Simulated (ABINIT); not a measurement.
# SiC (P6_3mc): G0W0 with ABINIT, start to end

How does a plane-wave GW calculation on SiC (P6_3mc) run from the first input to the gap?

Calculated with ABINIT 10.8.3; PBE and many-body steps on it, plane waves.

**What was measured.**

- Gap 3.03 eV: indirect gap, experimental literature value; quoted from earlier experiment; bulk crystal (quoted in “Charge spill-out and work function of few-layer graphene on SiC(0001)”, 2018, arxiv:1806.04908).

- Gap 3 eV: optical absorption onset, approximate; UV-Vis-NIR transmission; bulk crystal (400 micron semi-insulating 6H-SiC wafer) (“Effects of energetic ion irradiation on WSe2/SiC heterostructures”, 2017, pmc:5482891).

- Gap 3.02 eV: band gap at cryogenic temperature; bulk crystal (literature value) (quoted in “Silicon carbide diodes for neutron detection”, 2020, arxiv:2009.14696).

## 1. The structure

Symmetry: P6_3mc, No. 186, hexagonal system. The conventional cell has a = 3.077 Å, b = 3.077 Å, c = 15.098 Å, α = 90.00°, β = 90.00°, γ = 120.00°. Nearest to Si lie 4 C at 1.88 to 1.89 Å. Nearest to Si lie 4 C at 1.89 Å. Nearest to C lie 4 Si at 1.88 to 1.89 Å. C has 4 Si at 1.89 Å nearest. Farther neighbours are not listed.

The cell and positions are those that the Materials Project relaxed with its own functionals (PBE, PBE+U or r2SCAN), kept fixed.

## 2. Ground state

This step: ABINIT 10.8.3; DFT, PBE, plane waves, norm-conserving pseudopotentials.

The ground-state density comes first.

run.abi reads:

```
acell 3*1.0 Angstrom
rprim 
  3.076621010229 -0.000000000007 0.000000000000
  -1.538310505109 2.664431952678 0.000000000000
  0.000000000000 0.000000000000 15.098084320000
ntypat 2
znucl 14 6
natom 12
typat 1 1 1 1 1 1 2 2 2 2 2 2
xred 
  0.333333333333 0.666666666667 0.832986150000
  0.666666666667 0.333333333333 0.332986150000
  0.666666666667 0.333333333333 0.666500600000
  0.333333333333 0.666666666667 0.166500600000
  0.000000000000 0.000000000000 0.499729420000
  0.000000000000 0.000000000000 0.999729420000
  0.000000000000 0.000000000000 0.874366410000
  0.000000000000 0.000000000000 0.374366410000
  0.333333333333 0.666666666667 0.707996780000
  0.666666666667 0.333333333333 0.207996780000
  0.666666666667 0.333333333333 0.541521640000
  0.333333333333 0.666666666667 0.041521640000
pp_dirpath "pseudos"
pseudos "Si.upf, C.upf"
ecut 37
ngkpt 6 6 2
nshiftk 1
shiftk 0 0 0
kptopt 1
chksymbreak 0
nband 34
occopt 1
tolvrs 1e-10
nstep 60
prtwf 0
optforces 0
optstress 0
indata_prefix "in"
outdata_prefix "out"
tmpdata_prefix "tmp"
```

Started as:

```
$ OMP_NUM_THREADS=1 mpirun -n 8 abinit run.abi > log
```

Numbers of over 12 decimals in the logs are rounded to 6 here.

What it wrote:

```text
.Version 10.8.3 of ABINIT. v10.8.2 released Aug 2026.

 Symmetries : space group P6_3 m c (#186); Bravais hP (primitive hexag.)
================================================================================
 Values of the parameters that define the memory need of the present run
     intxc =       0    ionmov =       0      iscf =       7    lmnmax =       6
     lnmax =       6     mgfft =     160  mpssoang =       3    mqgrid =    7813
     natom =      12  nloc_mem =       1    nspden =       1   nspinor =       1
    nsppol =       1      nsym =      12    n1xccc =    2501    ntypat =       2
    occopt =       1   xclevel =       2
-    mband =          34        mffmem =           1         mkmem =           2
       mpw =        9054          nfft =      163840          nkpt =          14
================================================================================
  Rough estimation (10% accuracy) of disk space for files :
================================================================================

--------------------------------------------------------------------------------
------------- Echo of variables that govern the present computation ------------
--------------------------------------------------------------------------------
 -outvars: echo values of preprocessed input variables --------
            acell      1.8897261259E+00  1.8897261259E+00  1.8897261259E+00 Bohr

      chksymbreak           0
             ecut      3.70000000E+01 Hartree
-          fftalg         312

              ixc     -101130
              kpt      0.00000000E+00  0.00000000E+00  0.00000000E+00
                       1.66666667E-01  0.00000000E+00  0.00000000E+00
                       3.33333333E-01  0.00000000E+00  0.00000000E+00
                       5.00000000E-01  0.00000000E+00  0.00000000E+00
                       1.66666667E-01  1.66666667E-01  0.00000000E+00
                       3.33333333E-01  1.66666667E-01  0.00000000E+00
                       3.33333333E-01  3.33333333E-01  0.00000000E+00
                       0.00000000E+00  0.00000000E+00  5.00000000E-01
                       1.66666667E-01  0.00000000E+00  5.00000000E-01
                       3.33333333E-01  0.00000000E+00  5.00000000E-01
                       5.00000000E-01  0.00000000E+00  5.00000000E-01
[...]
kptrlatt        6    0    0      0    6    0      0    0    2
          kptrlen      3.48838266E+01
P           mkmem           2
            natom          12
            nband          34
            ngfft          32      32     160
             nkpt          14
            nstep          60
             nsym          12
           ntypat           2
              occ      2.000000  2.000000  2.000000  2.000000  2.000000  2.000000
                       2.000000  2.000000  2.000000  2.000000  2.000000  2.000000
                       2.000000  2.000000  2.000000  2.000000  2.000000  2.000000
                       2.000000  2.000000  2.000000  2.000000  2.000000  2.000000
                       0.000000  0.000000  0.000000  0.000000  0.000000  0.000000
                       0.000000  0.000000  0.000000  0.000000
        optforces           0
        optstress           0
            prtwf           0
            rprim      3.0766210102E+00 -7.0000000000E-12  0.0000000000E+00
[...]
spgroup         186

           tolvrs      1.00000000E-10

             xred      3.3333333333E-01  6.6666666667E-01  8.3298615000E-01
[...]
znucl       14.00000    6.00000

================================================================================

 chkinp: Checking input parameters for consistency.

================================================================================
== DATASET  1 ==================================================================
-   mpi_nproc: 8, omp_nthreads: 1 (-1 if OMP is not activated)

--- !DatasetInfo
iteration_state: {dtset: 1, }
dimensions: {natom: 12, nkpt: 14, mband: 34, nsppol: 1, nspinor: 1, nspden: 1, mpw: 9054, }
cutoff_energies: {ecut:  37.0, pawecutdg:  -1.0, }
electrons: {nelect:   4.80000000E+01, charge:   0.00000000E+00, occopt:   1.00000000E+00, tsmear:   1.00000000E-02, }

 Real(R)+Recip(G) space primitive vectors, cartesian coordinates (Bohr,Bohr^-1):
 R(1)=  5.8139711  0.0000000  0.0000000  G(1)=  0.1719995  0.0993039  0.0000000
 R(2)= -2.9069856  5.0350467  0.0000000  G(2)=  0.0000000  0.1986079  0.0000000
 R(3)=  0.0000000  0.0000000 28.5312444  G(3)=  0.0000000  0.0000000  0.0350493
 Unit cell volume ucvol=  8.3521269E+02 bohr^3
 Angles (23,13,12)=  9.00000000E+01  9.00000000E+01  1.20000000E+02 degrees

 getcut: wavevector=  0.0000  0.0000  0.0000  ngfft=  32  32 160
         ecut(hartree)=     37.000   => boxcut(ratio)=   2.01007

--- Pseudopotential description ------------------------------------------------
- Si Generated using ONCVPSP code by D. R. Hamann
- 14.00000   4.00000  171031                  znucl, zion, pspdat
12 -101130 2 -1 1510                          pspcod,pspxc,lmax,lloc,mmax
     nproj     2     2     2
  pspatm : epsatm=    9.34321561
         --- l  ekb(1:nproj) -->
[...]
pspatm: atomic psp has been read  and splines computed

- C Generated using ONCVPSP code by D. R. Hamann
-  6.00000   4.00000  171031                  znucl, zion, pspdat
12 -101130 1 -1 1248                          pspcod,pspxc,lmax,lloc,mmax
     nproj     2     2     0
  pspatm : epsatm=    4.31346680
         --- l  ekb(1:nproj) -->
[...]
pspatm: atomic psp has been read  and splines computed

   3.93312453E+03                                ecore*ucvol(ha*bohr**3)
--------------------------------------------------------------------------------

_setup2: Arith. and geom. avg. npw (full set) are    8981.681    8981.625

================================================================================

--- !BeginCycle
iteration_state: {dtset: 1, }
solver: {iscf: 7, nstep: 60, nline: 4, wfoptalg: 0, }
tolerances: {tolvrs: 1.00E-10, }

     iter   Etot(hartree)      deltaE(h)  residm     vres2
 ETOT  1  -61.035280568982    -6.104E+01 3.797E-02 1.748E+03
 ETOT  2  -61.398730846637    -3.635E-01 1.749E-02 7.109E+02
 ETOT  3  -61.617467408813    -2.187E-01 6.213E-03 7.650E-01
 ETOT  4  -61.617764695523    -2.973E-04 4.202E-03 7.622E-02
 ETOT  5  -61.617773717732    -9.022E-06 1.276E-03 2.337E-03
 ETOT  6  -61.617773871755    -1.540E-07 1.292E-03 2.337E-03
 ETOT  7  -61.617774064316    -1.926E-07 4.608E-04 9.233E-05
 ETOT  8  -61.617774067328    -3.013E-09 2.554E-04 9.782E-06
 ETOT  9  -61.617774067651    -3.223E-10 2.478E-04 2.898E-07
 ETOT 10  -61.617774067659    -7.880E-12 1.646E-04 4.420E-09
 ETOT 11  -61.617774067660    -1.897E-12 2.619E-04 9.547E-10
 ETOT 12  -61.617774067661    -6.324E-13 1.959E-04 1.287E-11

 At SCF step   12       vres2   =  1.29E-11 < tolvrs=  1.00E-10 =>converged.

--- !ResultsGS
iteration_state: {dtset: 1, }
comment   : Summary of ground state results
lattice_vectors:
- [  5.8139711,  -0.0000000,   0.0000000, ]
- [ -2.9069856,   5.0350467,   0.0000000, ]
- [  0.0000000,   0.0000000,  28.5312444, ]
lattice_lengths: [   5.81397,    5.81397,   28.53124, ]
lattice_angles: [ 90.000,  90.000, 120.000, ] # degrees, (23, 13, 12)
lattice_volume:   8.3521269E+02
convergence: {deltae: -6.324E-13, res2:  1.287E-11, residm:  1.959E-04, diffor:  0.000E+00, }
etotal    :  -6.16177741E+01
entropy   :   0.00000000E+00
fermie    :   2.54115613E-01
cartesian_stress_tensor: null
pressure_GPa: null
xred      :
- [  3.3333E-01,   6.6667E-01,   8.3299E-01, Si]
- [  6.6667E-01,   3.3333E-01,   3.3299E-01, Si]
- [  6.6667E-01,   3.3333E-01,   6.6650E-01, Si]
- [  3.3333E-01,   6.6667E-01,   1.6650E-01, Si]
- [  0.0000E+00,  -3.7007E-17,   4.9973E-01, Si]
- [  0.0000E+00,  -3.7007E-17,   9.9973E-01, Si]
- [  0.0000E+00,  -3.7007E-17,   8.7437E-01,  C]
- [  0.0000E+00,  -3.7007E-17,   3.7437E-01,  C]
- [  3.3333E-01,   6.6667E-01,   7.0800E-01,  C]
- [  6.6667E-01,   3.3333E-01,   2.0800E-01,  C]
- [  6.6667E-01,   3.3333E-01,   5.4152E-01,  C]
- [  3.3333E-01,   6.6667E-01,   4.1522E-02,  C]
cartesian_forces: null
force_length_stats: {min: null, max: null, mean: null, }

 Integrated electronic density in atomic spheres:
 ------------------------------------------------
 Atom  Sphere_radius  Integrated_density
[...]
================================================================================

 ----iterations are completed or convergence reached----

 Mean square residual over all n,k,spin=   14.260E-07; max=  19.588E-05
 reduced coordinates (array xred) for   12 atoms
[...]
0.000000000000     -0.000000000000      0.374366410000
       0.333333333333      0.666666666667      0.707996780000
       0.666666666667      0.333333333333      0.207996780000
       0.666666666667      0.333333333333      0.541521640000
       0.333333333333      0.666666666667      0.041521640000
 rms dE/dt=  0.0000E+00; max dE/dt=  0.0000E+00; dE/dt below (all hartree)
    1       0.000000000000      0.000000000000      0.000000000000
    2       0.000000000000      0.000000000000      0.000000000000
    3       0.000000000000      0.000000000000      0.000000000000
    4       0.000000000000      0.000000000000      0.000000000000
    5       0.000000000000      0.000000000000      0.000000000000
    6       0.000000000000      0.000000000000      0.000000000000
    7       0.000000000000      0.000000000000      0.000000000000
    8       0.000000000000      0.000000000000      0.000000000000
    9       0.000000000000      0.000000000000      0.000000000000
[...]
cartesian coordinates (angstrom) at end:
[...]
8      0.000000    -0.000000     5.652216
    9      3.67e-12     1.776288    10.689395
   10      1.538311     0.888144     3.140353
   11      1.538311     0.888144     8.175939
   12      3.67e-12     1.776288     0.626897
 length scales=  1.889726125908  1.889726125908  1.889726125908 bohr
              =  1.000000000000  1.000000000000  1.000000000000 angstroms
 prteigrs : about to open file out_EIG
 Fermi (or HOMO) energy (hartree) =   0.25412   Average Vxc (hartree)=  -0.41535
 Eigenvalues (hartree) for nkpt=  14  k points:
 kpt#   1, nband= 34, wtk=  0.01389, kpt=  0.0000  0.0000  0.0000 (reduced coord)
  -0.31508   -0.29590   -0.29455   -0.23954   -0.23845   -0.18363   -0.06241    0.02402
   0.02547    0.16465    0.16567    0.21190    0.21190    0.21877    0.21877    0.22279
   0.22279    0.24002    0.24002    0.24300    0.24300    0.25277    0.25412    0.25412
   0.44531    0.45156    0.46667    0.48544    0.48674    0.50016    0.50907    0.50908
   0.51765    0.52421
 prteigrs : prtvol=0 or 1, do not print more k-points.

--- !EnergyTerms
iteration_state     : {dtset: 1, }
comment             : Components of total free energy in Hartree
kinetic             :  3.53933954782968E+01
hartree             :  7.02895269838484E+00
xc                  : -2.26904705384516E+01
Ewald energy        : -6.28284077262540E+01
psp_core            :  4.70912929132627E+00
local_psp           : -2.47872110057379E+01
non_local_psp       :  1.55683773477450E+00
total_energy        : -6.16177740676611E+01
total_energy_eV     : -1.67670504977272E+03
band_energy         :  1.69642104392537E+00

== END DATASET(S) ==============================================================
================================================================================

 -outvars: echo values of variables after computation  --------
           etotal     -6.1617774068E+01
            nband          34
             nkpt          14
          spgroup         186
 [... the other variables as echoed above ...]

 Calculation completed.
```

The job ended after 26 s (8 MPI ranks of Arm Neoverse V2, shared host; peak memory 0.82 GiB; 3.4 min of CPU time).

Numbers from this step:

* total energy: -1676.7050 eV
* gap: 2.027 eV
* k of the valence top: 0, 0, 0
* k of the conduction bottom: 0.5, 0, 0
* least direct gap: 3.130 eV

The gap is indirect, with the least direct gap 1.10 eV higher.

[end of part 1 of 3]

[Paths, hosts, dates, memory and timing lines, banners, echoed tables and standing remarks are left out of the program output.]

[Logs are printed without paths, hosts, clocks, repeated set-up lines and the standing remarks that a program may print on its own settings, such as how far it seeks lower states.]

[Runs of the session that timed out or met a known fault of the program may be left out.]

[Hosts, paths, dates, database ids (printed as entryN), source tags and the programs' standing remarks are cut or masked in the printed files.]

[G0W0 gaps are taken among the corrected bands and points alone; a level outside them can change the order at an edge.]

[Where the unnamed code stands beside ABINIT at settings called matched, ABINIT's density can come from a denser mesh and the files from another edition; pairs whose starting gaps differed by over 0.03 eV were left out, so agreement reads better than it is.]
